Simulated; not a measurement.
## InAs (F-43m): thermal expansion under pressure

Wanted: expansion, heat capacity and stiffness of InAs along isobars.

Program: an electronic-structure code. Level of theory: DFT RPBE, scalar-relativistic, plane waves, PAW. Results are calculated unless marked as measured.

Report form: the programs' logs are mostly left out.

The database entry behind the starting cell differs from later determinations by our own check (about 0.4 % short), so it need not match the best structure at ambient conditions.

**1. The structure**

Symmetry: F-43m, No. 216, cubic system. Conventional cell: a = 6.036 Å, b = 6.036 Å, c = 6.036 Å, α = 90.00°, β = 90.00°, γ = 90.00°. In has 4 As at 2.61 Å nearest. As has 4 In at 2.61 Å nearest. Farther neighbours are not listed.

**2. A first coarse run**

A cheap single point shows whether the cell is a metal or an insulator and how far it is from rest; that sets the k-mesh and the occupations of what follows.

input.yaml

```yaml
crystal:
  lattice:
    - [0.0, 3.018, 3.018]
    - [3.018, 0.0, 3.018]
    - [3.018, 3.018, 0.0]
  atoms:
    - { symbol: In, position: [0.0, 0.0, 0.0] }
    - { symbol: As, position: [0.25, 0.25, 0.25] }
kpoints:
  mp_grid: { grid: [6, 6, 6] }
hamiltonian:
  xc: rpbe
scf:
  occupations: { method: gaussian, width: 0.1 }
  lower_state_search: "off"
output:
  forces: true
  stress: true
  eigenvalues: true
```

Started as:

```
$ dft run input.yaml --threads 8 --pin off --max-ram 16384MiB --backend cpu --events-out ev --progress --plain --runs-dir out
```

Run time: 1 s. Hardware: 8 threads of Arm Neoverse V1, shared host; peak memory 0.36 GiB.

This step gave:

```
pressure          : 6.101 GPa
volume per atom   : 27.49 Å³/atom
gap on the k-mesh : 0 eV
```

The start is under 6.1 GPa at this level and looks like a metal on this mesh.

**3. Finding the static equilibrium**

The vibrations must be taken about the equilibrium of this functional, not about the starting cell, so the structure is relaxed.

input.yaml, the sections that differ from step 2:

```yaml
kpoints:
  mp_grid: { grid: [12, 12, 12] }
output:
  forces: true
  stress: true
  eigenvalues: true
  write_density: true
  write_potential: true
  elf: true
  volumetric_format: npy
relax:
  adjacent_minimum: "off"
  f_tol: 0.005
  max_steps: 80
  cell: { stress_tol: 0.05 }
# crystal, hamiltonian, scf: as in step 2
```

It took 7.1 s on 8 threads; peak memory 0.52 GiB.

Step by step:

```
step  energy less that of the first step (eV)  largest force component (eV/Å)  pressure (GPa)  volume (Å³)
   1                                   0.0000                          0.0000            6.02        54.98
   2                                  -0.0979                          0.0000           -1.06        62.80
   3                                  -0.1035                          0.0000           -0.21        61.48
   4                                  -0.1038                          0.0000            0.01        61.17
  5*                                  -0.1051                          0.0000            0.00        61.17
```

Relaxation steps marked * repeat the geometry before them on a plane-wave basis chosen anew for their cell, so energy and pressure can jump there.

The run keeps the 24 symmetry operations that it works with, so distortions that break them were not tested.

```csv
"conventional cell, symmetrised",before,after,change
a (Å),6.036,6.255,+3.6 %
b (Å),6.036,6.255,+3.6 %
c (Å),6.036,6.255,+3.6 %
volume (Å³/atom),27.49,30.59,+11.3 %
```

Final coordinates:

```xyz
2
Lattice="0.0000 3.1273 3.1273 3.1273 0.0000 3.1273 3.1273 3.1273 0.0000" Properties=species:S:1:pos:R:3 pbc="T T T"
In    0.0000    0.0000    0.0000
As    1.5637    1.5637    1.5637
```

Numbers from this step:

```
pressure        : 0.004694 GPa
volume per atom : 30.59 Å³/atom
```

ELF in the ac plane of a cell with a along [110], b along [-110] and c along [001] of the cube at fractional y = 0.000, with atoms of In and As within 0.2 Å of it. It is the smooth field of the valence electrons, not physical close to the nuclei.

Ten even steps from '_' (0.00) to '@' (0.73), each cell a mean:
```
__..--==##%%%%%%##==--..____::--++%%%%%%%%++--::__
::::--**@@@@%%@@@@**--::::::--==%%@@@@@@@@%%==--::
----++@@@@##**##@@@@++--------##@@%%****%%@@##----
::==##@@%%==::==%%@@##==::--++@@@@**----**@@@@++--
::--##%%##==--==%%%%##--::::++%%%%**----**%%%%++::
__::++%%%%##++##%%%%++::__..--##%%%%****%%%%##--..
__..--**%%%%%%%%%%**--..____::++##%%%%%%%%##++::__
____..==**%%%%%%**--..________::++##%%%%##++::____
______..--==++==--..____________::--++++--::______
__________......__________________........________
__________________________________________________
....__________________......____________________..
::::..______________..::::::::..____________..::::
::::::..__________..::::::::::::..________..::::::
------::..______..::------------::..____..::------
..::----::::..::::----::....----::::....::::----..
____----====++====----______::----==++++==----::__
```
Columns run along a (8.8 Å), rows up along c (6.3 Å), edges of the conventional cell, whose origin can differ from the input's. Atoms in or near the plane, at fractional coordinates: In at (0.50, 0.00), In at (0.00, 0.00), As at (0.75, 0.75), As at (0.25, 0.75).

Electrostatic potential energy in the ac plane of a cell with a along [110], b along [-110] and c along [001] of the cube at fractional y = 0.000, with atoms of In and As within 0.2 Å of it. With pseudopotentials it is smooth inside the atoms' cores, unlike the true potential.

Ten even steps from '_' (-35 eV) to '@' (11 eV), each cell a mean:
```
____==##@@@@@@@@@@##--______..**%%@@@@@@@@%%**..__
..--**%%%%##**##%%%%**::....==##%%##****##%%##==..
**##%%%%****##****%%%%##****##%%##++####++##%%##**
%%@@@@##++@@@@@@++##@@@@%%%%@@%%**##@@@@##**%%@@%%
@@@@@@##++@@@@@@++##@@@@@@@@@@%%**##@@@@##**%%@@@@
@@@@@@%%****##****%%@@@@@@@@@@@@##++####++##@@@@@@
@@@@@@@@%%******%%@@@@@@@@@@@@@@%%##****##%%@@@@@@
@@@@@@@@@@@@@@@@@@@@@@@@@@@@@@@@@@@@@@@@@@@@@@@@@@
@@@@@@@@@@@@@@@@@@@@@@@@@@@@@@@@@@@@@@@@@@@@@@@@@@
@@@@@@@@@@@@@@@@@@@@@@@@@@@@@@@@@@@@@@@@@@@@@@@@@@
@@@@@@@@@@@@@@@@@@@@@@@@@@@@@@@@@@@@@@@@@@@@@@@@@@
@@@@@@@@@@@@@@@@@@@@@@@@@@@@@@@@@@@@@@@@@@@@@@@@@@
@@@@@@@@@@@@@@@@@@@@@@@@@@@@@@@@@@@@@@@@@@@@@@@@@@
%%%%@@@@@@@@@@@@@@@@@@%%%%%%%%@@@@@@@@@@@@@@@@%%%%
--++##@@@@@@@@@@@@%%##++--==**%%@@@@@@@@@@@@%%**==
__..++%%@@@@@@@@@@%%++..____--##%%@@@@@@@@%%##::__
____--##@@@@@@@@@@##--______..++%%@@@@@@@@%%++..__
```
Columns run along a (8.8 Å; values clipped at the 3rd and 97th percentile), rows up along c (6.3 Å), edges of the conventional cell, whose origin can differ from the input's. Atoms in or near the plane, at fractional coordinates: In at (0.50, 0.00), In at (0.00, 0.00), As at (0.75, 0.75), As at (0.25, 0.75).

Valence density in the ac plane of a cell with a along [110], b along [-110] and c along [001] of the cube at fractional y = 0.000, with atoms of In and As within 0.2 Å of it. It is the smooth field of the valence electrons, not physical close to the nuclei.

Ten steps, logarithmic in the rise over the least value, from '0' (0 e/Å³) to '9' (24 e/Å³), each cell a mean:
```
7631111111367752111111257
5421222221245532122221235
2212356532122211246642112
0112489842110011369962110
0012489842100001269962100
0001256521000001246642100
0000122210000000122221000
0000011100000000011110000
0000000000000000000000000
0000000000000000000000000
0000000000000000000000000
0000000000000000000000000
0000000000000000000000000
1100000000011100000000001
3210000000123321000000123
6531000001356641000000246
8641000001468752100001257
```
Columns run along a (8.8 Å), rows up along c (6.3 Å), edges of the conventional cell, whose origin can differ from the input's. Atoms in or near the plane, at fractional coordinates: In at (0.50, 0.00), In at (0.00, 0.00), As at (0.75, 0.75), As at (0.25, 0.75).

The relaxation ends with a pressure of 0.00 GPa.

**4. A second relaxation**

The relaxation is run once more from where the first one ended, as the script does after a large change of volume or of the gap, with mesh and occupations reviewed.

input.yaml, the sections that differ from step 3:

```yaml
crystal:
  lattice:
    - [0.0, 3.1273234887, 3.1273234887]
    - [3.1273234887, 0.0, 3.1273234887]
    - [3.1273234887, 3.1273234887, 0.0]
  atoms:
    - { symbol: In, position: [0.0, 0.0, 0.0] }
    - { symbol: As, position: [0.25, 0.25, 0.25] }
output:
  forces: true
  stress: true
  eigenvalues: true
# kpoints, hamiltonian, scf, relax: as in step 3
```

Elapsed: 3.1 s, on 8 threads; peak memory 0.52 GiB; 21 s of CPU time.

Little changed from the start: no atom moved by 0.005 Å and no cell edge by 0.1 %.

Numbers from this step:

```yaml
pressure: 0.004687 GPa
```

**5. Tight relaxation**

The relaxation is repeated with tighter thresholds on force and stress, since phonons are sensitive to what is left; a change of mesh or smearing in the input moves the cell too.

input.yaml, the sections that differ from step 4:

```yaml
scf:
  occupations: { method: methfessel_paxton, width: 0.2 }
  lower_state_search: "off"
relax:
  adjacent_minimum: "off"
  f_tol: 0.001
  max_steps: 60
  cell: { stress_tol: 0.01 }
# crystal, kpoints, hamiltonian, output: as in step 4
```

Elapsed: 3.2 s, on 8 threads; peak memory 0.52 GiB; 22 s of CPU time.

Little changed from the start: no atom moved by 0.005 Å and no cell edge by 0.1 %.

Numbers from this step:

```yaml
pressure: 0.002851 GPa
```

The residual pressure is 0.0029 GPa, small enough for phonons.

**6. A faulty attempt**

This input was changed on purpose, to see how the program answers.

input.yaml, the sections that differ from step 5:

```yaml
scf:
  occupations: { method: methfessel_paxton, width: 0.2 }
  lower_state_search: "off"
  max_iter: 50
output:
  eigenvalues: true
phonons:
  method: dfpt
  thermal_expansion: {}
# crystal, kpoints, hamiltonian: as in step 5
# relax: removed
```

Wall time 0.03 s (8 threads); peak memory 0.031 GiB.

The input was rejected at the start.

The program's message: “Error: invalid value for `phonons.thermal_expansion`: set with method: dfpt but no qmesh, whose force constants give each cell's vibrations; set qmesh ([6, 6, 6], say) or remove thermal_expansion”

The fault put into the input: thermal expansion with neither a supercell nor a q mesh.

**7. Relaxation under pressure, pressure 2 GPa**

The study at pressure needs a start near its own equilibrium, so the cell is first relaxed to that pressure.

input.yaml, the sections that differ from step 6:

```yaml
scf:
  occupations: { method: methfessel_paxton, width: 0.2 }
  lower_state_search: "off"
output:
  forces: true
  stress: true
  eigenvalues: true
relax:
  adjacent_minimum: "off"
  f_tol: 0.001
  max_steps: 60
  cell: { stress_tol: 0.05, p_target: 2.0 }
# crystal, kpoints, hamiltonian: as in step 6
# phonons: removed
```

The job ended after 6.8 s (8 threads; peak memory 0.53 GiB; 48 s of CPU time).

The steps of the relaxation:

```
step  energy less that of the first step (eV)  largest force component (eV/Å)  pressure (GPa)  volume (Å³)
   1                                   0.0000                          0.0000            0.00        61.17
   2                                   0.0357                          0.0000            3.28        57.37
   3                                   0.0131                          0.0000            1.91        58.79
   4                                   0.0143                          0.0000            2.00        58.69
  5*                                   0.0149                          0.0000            2.00        58.69
```

Relaxation steps marked * repeat the geometry before them on a plane-wave basis chosen anew for their cell, so energy and pressure can jump there.

The run keeps the 24 symmetry operations that it works with, so distortions that break them were not tested.

```
conventional cell, symmetrised  before  after  change
                         a (Å)   6.255  6.169  -1.4 %
                         b (Å)   6.255  6.169  -1.4 %
                         c (Å)   6.255  6.169  -1.4 %
              volume (Å³/atom)   30.59  29.35  -4.1 %
```

The relaxed structure:

```cif
data_structure
_symmetry_space_group_name_H-M 'P 1'
_symmetry_Int_Tables_number 1
_cell_length_a 4.3621
_cell_length_b 4.3621
_cell_length_c 4.3621
_cell_angle_alpha 60.000
_cell_angle_beta 60.000
_cell_angle_gamma 60.000
_cell_volume 58.69
loop_
_atom_site_label
_atom_site_type_symbol
_atom_site_fract_x
_atom_site_fract_y
_atom_site_fract_z
_atom_site_occupancy
In1 In 0.00000 0.00000 0.00000 1
As2 As 0.25000 0.25000 0.25000 1
```

This step gave:

| Item | Value |
| --- | --- |
| pressure | 1.996 GPa |
| volume per atom | 29.35 Å³/atom |

The cell shrank by 4.1 % in volume.

**8. Phonons on strained cells, pressure 2 GPa**

The study relaxes the crystal at several strains, solves the phonons on some of them and minimises the free energy at each temperature (static energy, vibrations, the electrons in a metal, and PV under a set pressure); the q-mesh sets how far the force constants reach.

input.yaml, the sections that differ from step 7:

```yaml
crystal:
  lattice:
    - [0.0, 3.0844838027, 3.0844838027]
    - [3.0844838027, 0.0, 3.0844838027]
    - [3.0844838027, 3.0844838027, 0.0]
  atoms:
    - { symbol: In, position: [0.0, 0.0, 0.0] }
    - { symbol: As, position: [0.25, 0.25, 0.25] }
output:
  eigenvalues: true
phonons:
  method: dfpt
  qmesh: [4, 4, 4]
  temperatures: { t_max: 800.0, t_step: 50 }
  thermal_expansion: { pressure: 2.0 }
# kpoints, hamiltonian, scf: as in step 7
# relax: removed
```

Wall time 34 min (8 threads); peak memory 4.9 GiB.

Numbers from this step:

```
pressure                                         : 1.994 GPa
volume expansion coefficient at 298 K            : 17.23 1e-6/K
C_P at 298 K                                     : 23.92 J/mol-atom/K
entropy at 298 K                                 : 39.90 J/mol-atom/K
isothermal bulk modulus at 298 K                 : 50.44 GPa
Grüneisen parameter at 298 K                     : 0.6480
volume at 298 K                                  : 29.52 Å³/atom
principal linear expansion coefficients at 298 K : 5.745, 5.745, 5.745 1e-6/K
```

Strained cells of the study; zero-point energy where phonons were solved; the pressures are stresses at a fixed cutoff and can carry an offset from the finite basis. Expansion cells, by row:

```csv
cell,|a| (Å),|b| (Å),|c| (Å),V (Å³/atom),E - E_lowest (meV/atom),"pressure, compression positive (GPa)",gap (eV),zero-point energy (meV/atom)
1,4.362,4.362,4.362,29.35,7.007,1.981,1.78e-15,-
2,4.397,4.397,4.397,30.06,0.887,0.783,1.78e-15,-
3,4.327,4.327,4.327,28.65,18.47,3.319,1.78e-15,-
4,4.362,4.362,4.362,29.35,6.953,1.973,4.44e-15,25.83
5,4.384,4.384,4.384,29.79,2.541,1.208,3.55e-15,25.39
6,4.372,4.372,4.372,29.56,4.638,1.61,3.55e-15,25.62
7,4.393,4.393,4.393,29.97,1.342,0.916,5.33e-15,25.22
8,4.319,4.319,4.319,28.48,22.14,3.671,4.44e-15,-
9,4.341,4.341,4.341,28.91,13.46,2.793,3.55e-15,-
10,4.408,4.408,4.408,30.29,0,0.426,3.55e-15,-
```

Quasi-harmonic; a, b, c are the run's own cell vectors. Expansion, by row:

| T (K) | a (Å) | b (Å) | c (Å) | alpha (deg) | beta (deg) | gamma (deg) | cell volume (Å³/cell) | alpha_a (1e-6/K) | alpha_b (1e-6/K) | alpha_c (1e-6/K) | alpha_V (1e-6/K) | C_P (J/mol-atom/K) | C_V (J/mol-atom/K) | S (J/mol-atom/K) | B_T (GPa) | B_S (GPa) | Grueneisen | extrapolation | fit error (1e-6/K) |
| --- | --- | --- | --- | --- | --- | --- | --- | --- | --- | --- | --- | --- | --- | --- | --- | --- | --- | --- | --- |
| 0 | 4.366 | 4.366 | 4.366 | 60 | 60 | 60 | 58.87 | 0 | 0 | 0 | 0 | 0 | 0 | 0 | 52.44 | 52.44 | - | 0 | 0 |
| 50 | 4.366 | 4.366 | 4.366 | 60 | 60 | 60 | 58.86 | -0.51 | -0.51 | -0.51 | -1.54 | 9.843 | 9.843 | 6.862 | 52.35 | 52.35 | -0.145 | 0 | 0 |
| 100 | 4.367 | 4.367 | 4.367 | 60 | 60 | 60 | 58.87 | 2.58 | 2.58 | 2.58 | 7.74 | 17.62 | 17.61 | 16.37 | 52.04 | 52.06 | 0.406 | 0 | 0 |
| 150 | 4.367 | 4.367 | 4.367 | 60 | 60 | 60 | 58.9 | 4.22 | 4.22 | 4.22 | 12.65 | 21.08 | 21.06 | 24.27 | 51.65 | 51.71 | 0.55 | 0 | 0.01 |
| 200 | 4.368 | 4.368 | 4.368 | 60 | 60 | 60 | 58.94 | 5.01 | 5.01 | 5.01 | 15.04 | 22.65 | 22.61 | 30.57 | 51.25 | 51.34 | 0.605 | 0 | 0.01 |
| 250 | 4.369 | 4.369 | 4.369 | 60 | 60 | 60 | 58.99 | 5.46 | 5.46 | 5.46 | 16.38 | 23.46 | 23.4 | 35.72 | 50.84 | 50.97 | 0.632 | 0 | 0.01 |
| 298.1 | 4.371 | 4.371 | 4.371 | 60 | 60 | 60 | 59.04 | 5.74 | 5.74 | 5.74 | 17.23 | 23.92 | 23.84 | 39.9 | 50.44 | 50.6 | 0.648 | 0 | 0.02 |
| 300 | 4.371 | 4.371 | 4.371 | 60 | 60 | 60 | 59.04 | 5.75 | 5.75 | 5.75 | 17.26 | 23.94 | 23.86 | 40.05 | 50.42 | 50.59 | 0.649 | 0 | 0.02 |
| 350 | 4.372 | 4.372 | 4.372 | 60 | 60 | 60 | 59.09 | 5.97 | 5.97 | 5.97 | 17.9 | 24.24 | 24.14 | 43.76 | 50.01 | 50.21 | 0.66 | 0 | 0.02 |
| 400 | 4.373 | 4.373 | 4.373 | 60 | 60 | 60 | 59.14 | 6.14 | 6.14 | 6.14 | 18.41 | 24.45 | 24.33 | 47.01 | 49.59 | 49.83 | 0.668 | 0 | 0.02 |
| 450 | 4.375 | 4.375 | 4.375 | 60 | 60 | 60 | 59.2 | 6.28 | 6.28 | 6.28 | 18.85 | 24.6 | 24.46 | 49.9 | 49.17 | 49.45 | 0.676 | 0 | 0.02 |
| 500 | 4.376 | 4.376 | 4.376 | 60 | 60 | 60 | 59.26 | 6.42 | 6.42 | 6.42 | 19.25 | 24.71 | 24.55 | 52.5 | 48.76 | 49.08 | 0.682 | 0 | 0.02 |
| 550 | 4.377 | 4.377 | 4.377 | 60 | 60 | 60 | 59.31 | 6.54 | 6.54 | 6.54 | 19.62 | 24.81 | 24.62 | 54.86 | 48.34 | 48.7 | 0.688 | 0 | 0.01 |
| 600 | 4.379 | 4.379 | 4.379 | 60 | 60 | 60 | 59.37 | 6.66 | 6.66 | 6.66 | 19.97 | 24.89 | 24.68 | 57.02 | 47.92 | 48.32 | 0.693 | 0 | 0.01 |
| 650 | 4.38 | 4.38 | 4.38 | 60 | 60 | 60 | 59.43 | 6.77 | 6.77 | 6.77 | 20.31 | 24.95 | 24.73 | 59.02 | 47.51 | 47.95 | 0.698 | 0 | 0.02 |
| 700 | 4.382 | 4.382 | 4.382 | 60 | 60 | 60 | 59.49 | 6.88 | 6.88 | 6.88 | 20.64 | 25.01 | 24.76 | 60.87 | 47.1 | 47.58 | 0.703 | 0 | 0.02 |
| 750 | 4.383 | 4.383 | 4.383 | 60 | 60 | 60 | 59.55 | 6.99 | 6.99 | 6.99 | 20.97 | 25.07 | 24.79 | 62.59 | 46.69 | 47.21 | 0.708 | 0 | 0.04 |
| 800 | 4.385 | 4.385 | 4.385 | 60 | 60 | 60 | 59.62 | 7.1 | 7.1 | 7.1 | 21.3 | 25.12 | 24.82 | 64.21 | 46.28 | 46.84 | 0.713 | 0 | 0.05 |

Table of expansion coefficient by temperature; values in 1e-6/K:

| temperature (K) | volume | principal 1 |
| --- | --- | --- |
| 0 | 0 | 0 |
| 50 | -1.54 | -0.51 |
| 100 | 7.74 | 2.58 |
| 150 | 12.7 | 4.22 |
| 200 | 15.0 | 5.01 |
| 250 | 16.4 | 5.46 |
| 298 | 17.2 | 5.74 |
| 300 | 17.3 | 5.75 |
| 350 | 17.9 | 5.97 |
| 400 | 18.4 | 6.14 |
| 450 | 18.9 | 6.28 |
| 500 | 19.2 | 6.42 |
| 550 | 19.6 | 6.54 |
| 600 | 20.0 | 6.66 |
| 650 | 20.3 | 6.77 |
| 700 | 20.6 | 6.88 |
| 750 | 21.0 | 6.99 |
| 800 | 21.3 | 7.1 |

At 298 K the volume expansion is 17.2 × 10⁻⁶/K and B_T is 50.4 GPa. The program raised the cutoff to 487.2 eV by itself: with no cutoff typed, the study takes about 1.16 times the default for its relaxations and scales it with the volume for the phonons.

**9. Relaxation under pressure, pressure 10 GPa**

input.yaml, the sections that differ from step 8:

```yaml
crystal:
  lattice:
    - [0.0, 3.1273234887, 3.1273234887]
    - [3.1273234887, 0.0, 3.1273234887]
    - [3.1273234887, 3.1273234887, 0.0]
  atoms:
    - { symbol: In, position: [0.0, 0.0, 0.0] }
    - { symbol: As, position: [0.25, 0.25, 0.25] }
output:
  forces: true
  stress: true
  eigenvalues: true
relax:
  adjacent_minimum: "off"
  f_tol: 0.001
  max_steps: 60
  cell: { stress_tol: 0.05, p_target: 10.0 }
# kpoints, hamiltonian, scf: as in step 8
# phonons: removed
```

Elapsed: 6.6 s, on 8 threads; peak memory 0.52 GiB.

Relaxation path:

```
step  energy less that of the first step (eV)  largest force component (eV/Å)  pressure (GPa)  volume (Å³)
   1                                   0.0000                          0.0000            0.00        61.17
   2                                   0.2139                          0.0000            9.37        52.65
   3                                   0.2435                          0.0000           10.17        52.17
   4                                   0.2369                          0.0000           10.00        52.27
  5*                                   0.2387                          0.0000            9.98        52.27
```

Relaxation steps marked * repeat the geometry before them on a plane-wave basis chosen anew for their cell, so energy and pressure can jump there.

Forces are held to the 24 operations that the run works with; a distortion that breaks them can't arise in this run.

| conventional cell, symmetrised | before | after | change |
| --- | --- | --- | --- |
| a (Å) | 6.255 | 5.935 | -5.1 % |
| b (Å) | 6.255 | 5.935 | -5.1 % |
| c (Å) | 6.255 | 5.935 | -5.1 % |
| volume (Å³/atom) | 30.59 | 26.14 | -14.5 % |

Final coordinates:

```xyz
2
Lattice="0.0000 2.9676 2.9676 2.9676 0.0000 2.9676 2.9676 2.9676 0.0000" Properties=species:S:1:pos:R:3 pbc="T T T"
In    0.0000    0.0000    0.0000
As    1.4838    1.4838    1.4838
```

This step gave:

| Property | Result |
| --- | --- |
| pressure | 9.984 GPa |
| volume per atom | 26.14 Å³/atom |
| gap on the k-mesh | 0.2192 eV |

[end of part 1 of 2]

[Logs are printed without paths, hosts, clocks, repeated set-up lines and the standing remarks that a program may print on its own settings, such as how far it seeks lower states.]

[Hosts, paths, dates, database ids (printed as entryN), source tags and the programs' standing remarks are cut or masked in the printed files.]

[A step with changed settings may run another functional than the one named; its input shows which.]

[Pressures of single members of a volume series are the stress at the run's cutoff; with an incomplete basis they can lie off −dE/dV of the same runs, and they are not shown converged.]
